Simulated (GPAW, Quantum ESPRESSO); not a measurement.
# S K-edge XANES of TiS2 (P-3m1), part 3 of 5

Aim: the S K edge of TiS2 (P-3m1) by two routes, a Lanczos recursion (XSpectra) and a sum over empty bands (GPAW), to see which features are robust.

Quantum ESPRESSO 7.5 and GPAW 26.7.0; core-hole supercells, plane-wave PAW LDA.

So far. Step 2 (Ground state of the crystal (Quantum ESPRESSO)): The mesh shows no gap, so the system is treated as a metal and the core electron is put at the Fermi level (neutral cell). Step 3 (Spectrum without a core hole, S atom 2 (Quantum …): Main maxima below 24 eV (height): 1.5 eV (1.40), 3.3 eV (2.07), 9.6 eV (1.39), 11.6 eV (1.64), 21.5 eV (1.30) and 23.0 eV (1.25).

The database entry behind the starting cell is an old determination (1949), so it need not match the best structure at ambient conditions.

## (8) Spectrum with XCH, S atom 2 (Quantum ESPRESSO)

Level of this step: X-ray absorption near-edge structure, plane-wave PAW LDA, one-electron final states by a Lanczos continued fraction (Quantum ESPRESSO).

The Lanczos recursion gives the spectrum without computing empty bands; each polarisation needs a run of its own on the full k mesh. xe0 is set between filled and empty states, and states below it are cut, here at the Fermi level, which holds the excited electron. The file of filecore holds the core orbital, taken from the hole-free data set.

File xspectra.in:

```
&input_xspectra
   calculation='xanes_dipole', edge='K'
   prefix='x', outdir='tmp', xiabs=2, xe0=7.9204
   xonly_plot=.false., x_save_file='xanes.sav'
   xniter=3000, xcheck_conv=20, xerror=0.005
   xcoordcrys=.false., xepsilon(1)=1, xepsilon(2)=0, xepsilon(3)=0
/
&plot
   xnepoint=413, xemin=-10, xemax=45, terminator=.true., cut_occ_states=.true.
   xgamma=0.4
/
&pseudos
   filecore='../S.wfc'
/
&cut_occ
   cut_desmooth=0.1, cut_stepl=0.05, cut_stepu=0.05, cut_ierror=1e-5
/
6 6 6 0 0 0
```

xspectra_1.in, as its differences from xspectra.in of step 8:

```diff
@@ -5,3 +5,3 @@
    xniter=3000, xcheck_conv=20, xerror=0.005
-   xcoordcrys=.false., xepsilon(1)=1, xepsilon(2)=0, xepsilon(3)=0
+   xcoordcrys=.false., xepsilon(1)=0, xepsilon(2)=0, xepsilon(3)=1
 /
```

Run with:

```console
$ OMP_NUM_THREADS=1 mpirun --oversubscribe --bind-to none -np 4 xspectra.x -nk 4 -in xspectra.in > xspectra.out
```

Numbers of over 12 decimals in the logs are rounded to 6 here.

Output:

```text
     [... banner and references ...]
Reading input_file

     calculation: xanes_dipole

     xepsilon  [cartesian coordinates]:   1.000000   0.000000   0.000000

     xonly_plot: FALSE
        => complete calculation: Lanczos + spectrum plot

     filecore (core-wavefunction file): ../S.wfc

     main plot parameters:
        cut_occ_states: TRUE
        gamma_mode:  constant
        -> using xgamma [eV]:  0.40
        xemin [eV]: -10.00
        xemax [eV]:  45.00
        xnepoint:  413
        xe0 [eV]:   7.920400 (energy zero read in input file)

     WARNING: variable ef_r is obsolete

                      Reading SCF save directory: x.save

     tmp/x.save/

     Exchange-correlation= PZ
                           (   1   1   0   0   0   0   0)

     G-vector sticks info

                           Getting the Fermi energy

     From SCF save directory:
        ehomo [eV]:    8.2819 (highest occupied level)
        elumo [eV]:    8.2965 (lowest occupied level)
        ef    [eV]:    8.2819

     -> ef (in eV) will be written in x_save_file

                           Energy zero of the spectrum

     -> ef will NOT be used as energy zero of the spectrum
       (because xe0 read in input file)

     G-vector sticks info

     bravais-lattice index     =            0
     lattice parameter (alat)  =      11.1678  a.u.
     unit-cell volume          =    1162.4125 (a.u.)^3
     number of atoms/cell      =            9
     number of atomic types    =            3
     number of electrons       =        73.00
     number of Kohn-Sham states=           45
     kinetic-energy cutoff     =      52.0000  Ry
     charge density cutoff     =     560.0000  Ry
     Exchange-correlation= PZ
                           (   1   1   0   0   0   0   0)

     celldm(1)=  11.167823  celldm(2)=   0.000000  celldm(3)=   0.000000
     celldm(4)=   0.000000  celldm(5)=   0.000000  celldm(6)=   0.000000

     crystal axes: (cart. coord. in units of alat)
               a(1) = (   0.000000  -1.000000   0.000000 )
               a(2) = (   0.866025  -0.500000   0.000000 )
               a(3) = (  -0.288675   0.500000   0.963661 )

     reciprocal axes: (cart. coord. in units 2 pi/alat)
               b(1) = ( -0.577350 -1.000000  0.345903 )
               b(2) = (  1.154701  0.000000  0.345903 )
               b(3) = (  0.000000  0.000000  1.037710 )

     PseudoPot. #1 for Ti:     Pseudo is Projector augmented-wave + core cor, Zval = 12.0

     ../pp/S.lda-nl-kjpaw-1sch.UPF
     Pseudo is Projector augmented-wave + core cor, Zval =  7.0
     Shape of augmentation charge: PSQ
     Using radial grid of 1151 points,  4 beta functions with:
                l(1) =   0
                l(2) =   0
                l(3) =   1
                l(4) =   1
     Q(r) pseudized with 0 coefficients

     ../pp/S.lda-nl-kjpaw.UPF
     Pseudo is Projector augmented-wave + core cor, Zval =  6.0
     Shape of augmentation charge: PSQ
     Using radial grid of 1151 points,  4 beta functions with:
                l(1) =   0
                l(2) =   0
                l(3) =   1
                l(4) =   1
     Q(r) pseudized with 0 coefficients

     atomic species   valence    mass     pseudopotential
     Ti               12.00     1.00000     Ti( 1.00)
     S0                7.00     1.00000     S ( 1.00)
     S                 6.00     1.00000     S ( 1.00)

      3 Sym. Ops. (no inversion) found

   Cartesian axes

     site n.     atom                  positions (alat units)
         1        Ti     tau(   1) = (   0.0000000   0.0000000   0.0000000  )
         2        Ti     tau(   2) = (   0.2886751  -0.5000000   0.0000000  )
         3        Ti     tau(   3) = (   0.5773503  -1.0000000   0.0000000  )
         4        S0     tau(   4) = (   0.2886751  -0.8333333   0.7227454  )
         5        S      tau(   5) = (   0.5773503  -0.3333333   0.7227454  )
         6        S      tau(   6) = (   0.0000000  -0.3333333   0.7227454  )
         7        S      tau(   7) = (  -0.0000000  -0.6666667   0.2409151  )
         8        S      tau(   8) = (   0.2886751  -0.1666667   0.2409151  )
         9        S      tau(   9) = (   0.5773503  -0.6666667   0.2409151  )

     number of k points=   216  Marzari-Vanderbilt smearing, width (Ry)=  0.0150

     Number of k-points >= 100: set verbosity='high' to print them.

     Dense  grid:   260181 G-vectors     FFT dimensions: (  90,  90,  96)

     Smooth grid:    58993 G-vectors     FFT dimensions: (  54,  54,  60)

     The potential is recalculated from file :
     tmp/x.save/charge-density

     Starting wfcs are   54 atomic wfcs
     Checking if some PAW data can be deallocated...

               Reading core wavefunction file for the absorbing atom

     ../S.wfc successfully read

                              Attributing the PAW radii
                     for the absorbing atom [units: Bohr radius]

        PAW proj 1: r_paw(l= 0)= 2.55  (1.5*r_cut)
        PAW proj 2: r_paw(l= 0)= 2.55  (1.5*r_cut)
        PAW proj 3: r_paw(l= 1)= 2.55  (1.5*r_cut)
        PAW proj 4: r_paw(l= 1)= 2.55  (1.5*r_cut)

        NB: The calculation will not necessary use all these r_paw values.
            - For a edge in the electric-dipole approximation,
              only the r_paw(l=1) values are used.
            - For a K edge in the electric-quadrupole approximation,
              only the r_paw(l=2) values are used.

            - For a L2 or L3 edge in the electric-quadrupole approximation,

              all projectors (s, p and d) are used.

     init_gipaw_1: projectors nearly linearly dependent:
     ntyp =  1, l/n1/n2 =  2 2 1  0.99072326

                          Starting XANES calculation
                     in the electric dipole approximation

     Method of calculation based on the Lanczos recursion algorithm
        - STEP 1: Construction of a kpoint-dependent Lanczos basis,
          in which the Hamiltonian is tridiagonal (each 'iter'
          corresponds to the calculation of one more Lanczos vector)
        - STEP 2: Calculation of the cross-section as a continued fraction
          averaged over the k-points.

     ... Begin STEP 1 ...

        Radial transition matrix element(s) used in the calculation of the
        initial vector of the Lanczos basis (|tilde{phi}_abs> normalized)
        | For PAW proj. (l=1) #1: radial matrix element =   0.020214495
        | For PAW proj. (l=1) #2: radial matrix element =   0.028470800

NB: the    54 k-point are not all listed below because npool=  4
        |-------------------------------------------------------------
        ! k-point #     1:  ( 0.0000,  0.0000,  0.0000),  0.0093,   1
        |-------------------------------------------------------------
 okvan= T
        |   Norm of the initial Lanczos vector: 0.19090208E-01
        |   Estimated error at iter     20:   1.00586952
        |   Estimated error at iter     40:   0.55272439
        |   Estimated error at iter     60:   0.29358900
        |   Estimated error at iter     80:   0.19190095
        |   Estimated error at iter    100:   0.17670787
[...]
!   => CONVERGED at iter    360 with error=  0.00124744
        |-------------------------------------------------------------
        ! k-point #     2:  ( 0.0000,  0.0000,  0.1730),  0.0093,   1
        |-------------------------------------------------------------
 okvan= T
        |   Norm of the initial Lanczos vector: 0.19090585E-01
[...]
!   => CONVERGED at iter    520 with error=  0.00121596
        |-------------------------------------------------------------
     [... 51 further k-points ...]
        ! k-point #    54:  ( 0.2887, -0.1667,  1.0377),  0.0093,   1
        |-------------------------------------------------------------
 okvan= T
        |   Norm of the initial Lanczos vector: 0.19090448E-01
[...]
|   Estimated error at iter    440:   0.01196359
        |   Estimated error at iter    460:   0.01692659
        |   Estimated error at iter    480:   0.00623209
        !   => CONVERGED at iter    500 with error=  0.00336159

     Results of STEP 1 successfully written in x_save_file
     x_save_file name:
     ->  xanes.sav
     x_save_file version:  2

     ... End STEP 1 ...

     ... Begin STEP 2 ...

     The spectrum is calculated using the following parameters:
        xe0 [eV]:    7.9204
        the occupied states are elimintate from the spectrum
        xemin [eV]: -10.00
        xemax [eV]:  45.00
        xnepoint:  413
        constant broadening parameter [eV]:    0.400
        Core level energy [eV]:  -2472.
         (from electron binding energy of neutral atoms in X-ray data booklet)

     Cross-section successfully written in xanes.dat

     ... End STEP 2 ...

                                END JOB XSpectra
```

The job ended after 6.9 min (4 MPI ranks of Arm Neoverse V2, shared host; peak memory 0.32 GiB).

The S K spectrum, S atom 2, excited-electron core hole (neutral cell) (energy from the energy zero of the input (xe0, at the border of filled and empty states); intensity scaled to a mean of 1 over the first 20 eV; the points at xe0, where the cut of filled states can leave a spike, are interpolated; polarised curves are means over the symmetry-equivalent atoms):

```csv
E (eV),isotropic,ε ⊥ c,ε ∥ c
-2.00,0.06,0.06,0.06
-1.25,0.10,0.10,0.09
-0.50,0.20,0.21,0.19
0.25,0.66,0.70,0.57
1.00,1.10,1.21,0.88
1.75,0.82,0.83,0.81
2.50,1.46,1.59,1.20
3.25,1.24,1.18,1.34
4.00,0.45,0.38,0.57
4.75,0.24,0.22,0.27
5.50,0.30,0.26,0.36
6.25,0.58,0.52,0.71
7.00,0.93,0.88,1.01
7.75,1.25,1.24,1.27
8.50,1.48,1.54,1.36
9.25,1.53,1.53,1.52
10.00,1.59,1.70,1.38
10.75,1.49,1.53,1.42
11.50,1.31,1.30,1.34
12.25,1.04,1.02,1.07
13.00,0.93,0.96,0.85
13.75,0.80,0.85,0.70
14.50,0.78,0.81,0.72
15.25,0.78,0.76,0.83
16.00,0.92,0.92,0.90
16.75,1.03,1.04,1.03
17.50,1.04,1.03,1.06
18.25,0.95,0.88,1.11
19.00,1.07,1.01,1.17
19.75,1.25,1.26,1.24
20.50,1.28,1.28,1.27
21.25,1.23,1.27,1.13
22.00,1.22,1.30,1.08
22.75,1.08,1.12,1.01
23.50,0.81,0.82,0.79
24.25,0.76,0.66,0.95
25.00,0.78,0.75,0.84
25.75,0.76,0.80,0.67
26.50,0.88,0.93,0.76
27.25,0.84,0.86,0.80
28.00,0.85,0.87,0.80
28.75,0.82,0.87,0.74
29.50,0.79,0.81,0.75
30.25,0.81,0.76,0.90
31.00,0.86,0.80,0.98
31.75,1.00,0.90,1.20
```

Main maxima below 24 eV (height): 1.1 eV (1.12), 2.8 eV (1.74), 9.8 eV (1.63), 11.0 eV (1.53), 20.8 eV (1.29) and 22.0 eV (1.23). 

The total-energy difference is 2473.22 eV. One term is added: -16.82 eV, since the hole is spin-paired here and a spin-polarised one costs that much less in the free atom (computed apart). The photon energy is then 2456.39 eV. The functional leaves an error in such absolute values: in the free atom LDA prices this hole 9.1 eV below PBE (computed apart), and PBE is itself good to a few eV.

## (9) Another broadening

The final state's lifetime shortens with energy, so measured features broaden above the edge; the saved Lanczos coefficients are redrawn with a width that grows.

File xspectra_plot.in:

```
&input_xspectra
   calculation='xanes_dipole', edge='K'
   prefix='x', outdir='tmp', xiabs=2, xe0=7.9204
   xonly_plot=.true., x_save_file='xanes.sav'
   xniter=3000, xcheck_conv=20, xerror=0.005
   xcoordcrys=.false., xepsilon(1)=1, xepsilon(2)=0, xepsilon(3)=0
/
&plot
   xnepoint=413, xemin=-10, xemax=45, terminator=.true., cut_occ_states=.true.
   gamma_mode='variable', gamma_energy(1)=4, gamma_energy(2)=25, gamma_value(1)=0.3, gamma_value(2)=2.5
/
&pseudos
   filecore='../S.wfc'
/
&cut_occ
   cut_desmooth=0.1, cut_stepl=0.05, cut_stepu=0.05, cut_ierror=1e-5
/
6 6 6 0 0 0
```

Run with:

```console
$ OMP_NUM_THREADS=1 xspectra.x -in xspectra_plot.in > xspectra_plot.out
```

Output:

```text
     [... banner and references ...]
Reading input_file
     -------------------------------------------------------------------------

     calculation: xanes_dipole

     xonly_plot: TRUE
        => only the spectrum plot

     main plot parameters:
        cut_occ_states: TRUE
        gamma_mode:  variable
        -> first, constant up to point ( 4.00, 0.30) [eV]
        -> then, linear up to point (25.00, 2.50) [eV]
        -> finally, constant up to xemax
        xemin [eV]: -10.00
        xemax [eV]:  45.00
        xnepoint:  413
[...]
xemin [eV]: -10.00
        xemax [eV]:  45.00
        xnepoint:  413
        energy-dependent broadening parameter:
         -> first, constant up to point ( 4.00, 0.30) [eV]
         -> then, linear up to point (25.00, 2.50) [eV]
         -> finally, constant up to xemax
        Core level energy [eV]:  -2472.
         (from electron binding energy of neutral atoms in X-ray data booklet)

     Cross-section successfully written in xanes.dat

     -------------------------------------------------------------------------
                                END JOB XSpectra
     -------------------------------------------------------------------------
[key lines of the parts left out:]
Fermi level [eV]:   8.2819
```

Run time: 6.3 s. Hardware: 1 MPI rank; peak memory 0.05 GiB.

With a Lorentzian half width 0.3 eV up to 4 eV, rising linearly to 2.5 eV at 25 eV, the maxima are 1.1 eV (1.24), 2.8 eV (2.06), 9.6 eV (1.45) and 20.3 eV (1.08).

## (10) The field without a hole (GPAW)

The second program starts from its own ground state, on the same cell and functional.

File scf.py:

```python
import numpy as np
from ase import Atoms
from ase.parallel import parprint, paropen
from gpaw import GPAW, PW, FermiDirac, Mixer, MixerDif, setup_paths
from gpaw.test import gen
setup_paths.insert(0, '.')
gen('S', name='nch1s', xcname='LDA', corehole=(1, 0, 0), write_xml=True)
from gpaw.mpi import world
world.barrier()

atoms = Atoms('TiS2',
    cell=[[3.412, 0, 0],
     [-1.706, 2.95487868, 0],
     [0, 0, 5.695]],
    scaled_positions=[[0, 0, 0],
     [0.66666667, 0.33333333, 0.75],
     [0.33333333, 0.66666667, 0.25]],
    pbc=True)
atoms.calc = calc = GPAW(legacy_gpaw=True, mode=PW(500, force_complex_dtype=True), xc='LDA', setups={1: 'nch1s'},
    kpts={'size': (8, 8, 5), 'gamma': True}, occupations=FermiDirac(0.05),
    charge=0, mixer=Mixer(0.1, 5, 50), maxiter=150,
    convergence={'density': 0.0001, 'eigenstates': 1e-6}, txt='scf.txt')
energy = atoms.get_potential_energy() + calc.get_reference_energy()
ef = calc.get_fermi_level()
out = dict(energy=energy, fermi=ef, forces=atoms.get_forces().tolist())
parprint(f'all-electron energy {energy:.4f} eV, Fermi level {ef:.4f} eV')
ev = np.array([[calc.get_eigenvalues(k, s) for k in range(len(calc.get_ibz_k_points()))] for s in range(calc.get_number_of_spins())])
out['homo'], out['lumo'], out['counts'] = ev[ev < ef].max(), ev[ev > ef].min(), sorted(set((ev < ef).sum((0, 2)).tolist()))
out['filled'] = (ev[:, 0] < ef).sum(1).tolist()
import json
with paropen('out.json', 'w') as f:
    json.dump(out, f)
```

Run with:

```console
$ OMP_NUM_THREADS=1 mpirun -n 4 gpaw python scf.py
```

Output:

```text
Input parameters:
  convergence: {density: 0.0001,
                eigenstates: 1e-06}
  kpts: {gamma: True,
         size: (8, 8, 5)}
  maxiter: 150
  mixer: {backend: pulay,
          beta: 0.1,
          method: separate,
          nmaxold: 5,
          weight: 50}
  mode: {ecut: 500.0,
         force_complex_dtype: True,
         name: pw}
  occupations: {fixmagmom: False,
                name: fermi-dirac,
[...]
--------------------------------
3s(2) :    -0.634959     1.191395
*s    :     0.365041
3p(4) :    -0.261139     0.997058
*p    :     0.738861
*d    :     0.000000
--------------------------------

Diagonalizing with gridspacing h=0.050

state   all-electron     PAW
-------------------------------
3s:      -0.634959    -0.635587
3p:      -0.261139    -0.261554
*d:                    0.043150
*f:                    0.074695
-------------------------------
all-electron energy -44843.9412 eV, Fermi level 5.5994 eV
[key lines of the parts left out:]
Converged after 13 iterations.
Dipole moment: (0.000000, -0.000000, 0.000000) |e|*Ang
Free energy:    -20.827744
Fermi level: 5.59940
```

The mesh shows no gap, so the system is treated as a metal and the core electron is put at the Fermi level (neutral cell).

[end of part 3 of 5]

[Banner, clock and machine lines of the logs are left out without a mark of their own.]

[Logs are printed without paths, hosts, clocks, repeated set-up lines and the standing remarks that a program may print on its own settings, such as how far it seeks lower states.]

[Hosts, paths, dates, database ids (printed as entryN), source tags and the programs' standing remarks are cut or masked in the printed files.]

[Lists of maxima count a maximum above −3 eV only where it reaches 4 % of the highest in the window and stands out from its surroundings by 2 % of it (1.5 % where it reaches 55 %); shoulders and weaker maxima are passed over, and of the rest the first, up to two pre-edge ones and the few strongest are named.]
